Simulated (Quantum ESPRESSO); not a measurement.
# Al3V: parallel and opposed starts, part 2 of 2

A self-consistent run ends on one state, which hangs on the start. Several orders of Al3V are started in Quantum ESPRESSO and their energies compared.

Quantum ESPRESSO 7.5; PBE; plane waves with GBRV 1.5 PBE potentials, no spin-orbit coupling.

So far. Step 2 (Run 1 (ferro +)): After 150 cycles the residual stands at 2.7e-4, against 3.2e-4 at cycle 76 and a least value of 8.4e-6. The cap of 150 cycles in the input ended the loop.

**6. Start 5: no spin polarisation**

The input, pw.in:

```
&CONTROL
  calculation = 'scf'
  prefix = 'pwscf'
  outdir = './tmp'
  pseudo_dir = './pseudo'
  disk_io = 'nowf'
/
&SYSTEM
  ibrav = 0
  celldm(1) = 8
  nat = 4
  ntyp = 2
  ecutwfc = 40
  ecutrho = 280
  nbnd = 19
  occupations = 'smearing'
  smearing = 'fd'
  degauss = 0.00734986
/
&ELECTRONS
  conv_thr = 8d-09
  electron_maxstep = 150
  mixing_beta = 0.3
/
ATOMIC_SPECIES
Al     26.9815 al_pbe_v1.uspp.F.UPF
V      50.9415 v_pbe_v1.4.uspp.F.UPF
CELL_PARAMETERS alat
   0.9225057125324    0.0000000000000    0.0000000000000
   0.0000000000000    0.9225057125324    0.0000000000000
   0.0000000000000    0.0000000000000    0.9225057125324
ATOMIC_POSITIONS crystal
Al      0.5000000000    0.5000000000    0.0000000000
Al      0.5000000000    0.0000000000    0.5000000000
Al      0.0000000000    0.5000000000    0.5000000000
V       0.0000000000    0.0000000000    0.0000000000
K_POINTS automatic
8 8 8 0 0 0
```

On the command line:

```bash
$ OMP_NUM_THREADS=1 mpirun -n 2 pw.x -nk 2 -in pw.in > pw.out
```

The log of the run:

```text
     [... lines left out ...]
Program PWSCF v.7.5 starts
     [... lines left out ...]
     number of atoms/cell      =            4
     [... lines left out ...]
     number of electrons       =        22.00
     number of Kohn-Sham states=           19
     kinetic-energy cutoff     =      40.0000  Ry
     charge density cutoff     =     280.0000  Ry
     scf convergence threshold =      8.0E-09
     [... lines left out ...]
     48 Sym. Ops., with inversion, found
     [... lines left out ...]
     number of k points=    35  Fermi-Dirac smearing, width (Ry)=  0.0073
     [... lines left out ...]
     iteration # 10     ecut=    40.00 Ry     beta= 0.30
     [... lines left out ...]
     the Fermi energy is    10.7047 ev
!    total energy              =    -165.24497407 Ry
     estimated scf accuracy    <          2.1E-09 Ry
     smearing contrib. (-TS)   =      -0.00813802 Ry
     [... lines left out ...]
     convergence has been achieved in  10 iterations
```

Wall time 8.5 s (2 MPI ranks of Arm Neoverse V2, shared host); peak memory 0.17 GiB.

This step gave:

```
smearing term TS : 0.1107 eV
final state      : non-magnetic (no spin polarisation)
```

**7. An input with a fault**

As a test, an input with a fault in it is run.

pw.in: that of step 6 with these lines changed.

```diff
@@ -9,3 +9,2 @@
   ibrav = 0
-  celldm(1) = 8
   nat = 4
@@ -18,2 +17,4 @@
   degauss = 0.00734986
+  starting_magnetization(1) = 0
+  starting_magnetization(2) = 0.1154
 /
@@ -21,3 +22,3 @@
   conv_thr = 8d-09
-  electron_maxstep = 150
+  electron_maxstep = 60
   mixing_beta = 0.3
@@ -27,6 +28,6 @@
 V      50.9415 v_pbe_v1.4.uspp.F.UPF
-CELL_PARAMETERS alat
-   0.9225057125324    0.0000000000000    0.0000000000000
-   0.0000000000000    0.9225057125324    0.0000000000000
-   0.0000000000000    0.0000000000000    0.9225057125324
+CELL_PARAMETERS angstrom
+   3.9053520000    0.0000000000    0.0000000000
+   0.0000000000    3.9053520000    0.0000000000
+   0.0000000000    0.0000000000    3.9053520000
 ATOMIC_POSITIONS crystal
```

The log of the run:

```text
[banner, memory and clock lines left out]
Program PWSCF v.7.5 starts

     Message from routine setup:
     using ibrav=0 with symmetry is DISCOURAGED, use correct ibrav instead

     bravais-lattice index     =            0
     lattice parameter (alat)  =       7.3800  a.u.
     unit-cell volume          =     401.9547 (a.u.)^3
     number of atoms/cell      =            4
     number of atomic types    =            2
     number of electrons       =        22.00
     number of Kohn-Sham states=           19
     kinetic-energy cutoff     =      40.0000  Ry
     charge density cutoff     =     280.0000  Ry
     scf convergence threshold =      8.0E-09
     mixing beta               =       0.3000
     number of iterations used =            8  plain     mixing
     Exchange-correlation=  SLA  PW   PBX  PBC
                           (   1   4   3   4   0   0   0)

     [... lines left out ...]
     PseudoPot. # 1 for Al read from file:
     al_pbe_v1.uspp.F.UPF
     Pseudo is Ultrasoft + core correction, Zval =  3.0

     PseudoPot. # 2 for V  read from file:
     v_pbe_v1.4.uspp.F.UPF
     Pseudo is Ultrasoft + core correction, Zval = 13.0

     atomic species   valence    mass     pseudopotential
     Al                3.00    26.98150     Al( 1.00)
     V                13.00    50.94150     V ( 1.00)

     48 Sym. Ops., with inversion, found

   Cartesian axes

     site n.     atom                  positions (alat units)
         1        Al     tau(   1) = (   0.5000000   0.5000000   0.0000000  )
         2        Al     tau(   2) = (   0.5000000   0.0000000   0.5000000  )
         3        Al     tau(   3) = (   0.0000000   0.5000000   0.5000000  )
         4        V      tau(   4) = (   0.0000000   0.0000000   0.0000000  )

     number of k points=    35  Fermi-Dirac smearing, width (Ry)=  0.0073

     Dense  grid:    31799 G-vectors     FFT dimensions: (  40,  40,  40)

     Smooth grid:    13613 G-vectors     FFT dimensions: (  30,  30,  30)

     Initial potential from superposition of free atoms

     starting charge      21.9914, renormalised to      22.0000

     negative rho (up, down):  1.374E-03 0.000E+00
     Starting wfcs are   22 randomized atomic wfcs

     Self-consistent Calculation

     iteration #  1     ecut=    40.00 Ry     beta= 0.30
     Davidson diagonalization with overlap
     ethr =  1.00E-02,  avg # of iterations =  3.6

     Threshold (ethr) on eigenvalues was too large:
     Diagonalizing with lowered threshold

     Davidson diagonalization with overlap
     ethr =  3.01E-04,  avg # of iterations =  2.5

     negative rho (up, down):  1.401E-03 0.000E+00

     total energy              =    -165.24065332 Ry
     estimated scf accuracy    <       0.06501268 Ry

     [... further iterations left out ...]

     iteration # 10     ecut=    40.00 Ry     beta= 0.30
     Davidson diagonalization with overlap
     ethr =  1.71E-10,  avg # of iterations =  1.0

     negative rho (up, down):  1.528E-03 0.000E+00

     End of self-consistent calculation

     [... lines left out ...]
     the Fermi energy is    10.7047 ev

!    total energy              =    -165.24497407 Ry
     estimated scf accuracy    <          2.1E-09 Ry
     smearing contrib. (-TS)   =      -0.00813802 Ry
     internal energy E=F+TS    =    -165.23683605 Ry

     The total energy is F=E-TS. E is the sum of the following terms:
     one-electron contribution =     -85.77094270 Ry
     hartree contribution      =      51.30746081 Ry
     xc contribution           =     -32.68771397 Ry
     ewald contribution        =     -98.08564018 Ry

     convergence has been achieved in  10 iterations
```

Run time: 8.5 s. Hardware: 2 MPI ranks; peak memory 0.17 GiB.

The run converged, but its input is faulty, so its numbers are not to be trusted.

The fault in the input: starting_magnetization without nspin.

**8. Energies of the orders**

An order is kept where moments of 0.15 μB or more survive with the typed signs; meshes match where a doubled cell samples the same k points as the first cell.

Orders:

| start | final state | typed order kept | energy over the lowest (meV a seeded atom) | largest site moment (μB) | net moment (μB a cell of the first run) | mesh matched | CPU time (s) |
| --- | --- | --- | --- | --- | --- | --- | --- |
| antiferro q=(0,1/2,1/2) +- | non-magnetic | no | 8.444 | 0.01281 | 0.01349 | yes | 506.3 |
| antiferro q=(1/2,1/2,1/2) +- | antiferromagnetic | yes | 0 | 0.79 | 0.001074 | yes | 207.7 |
| antiferro q=(0,0,1/2) +- | non-magnetic | no | 8.439 | 0.001173 | 9.41e-4 | yes | 474.7 |
| no spin polarisation | non-magnetic | - | 8.411 | 0 | 0 | yes | 16.82 |

**9. What came out**

| Quantity | Value |
| --- | --- |
| lowest state found | antiferromagnetic (from antiferro q=(1/2,1/2,1/2) +-) |
| largest site moment | 0.790 μB |
| state without moments | 8.41 meV a seeded atom higher |

What this shows: At this level spin polarisation gains little. 2 starts lost their moments. Only these 4 starts were compared; other wavevectors, canted and longer-period orders were not. 1 further start did not converge. Energies are free energies at an electronic temperature of 1160 K, which lowers moments and differences where the moments are itinerant.

[Logs and program files are shortened in this print: banners, set-up blocks, solver, clock and traceback lines can be left out without a mark of their own.]

[Logs are printed without paths, hosts, clocks, repeated set-up lines and the standing remarks that a program may print on its own settings, such as how far it seeks lower states.]

[Hosts, paths, dates, database ids (printed as entryN), source tags and the programs' standing remarks are cut or masked in the printed files.]

[Where a cell is said to come from a database of computed structures, the database is the Materials Project.]
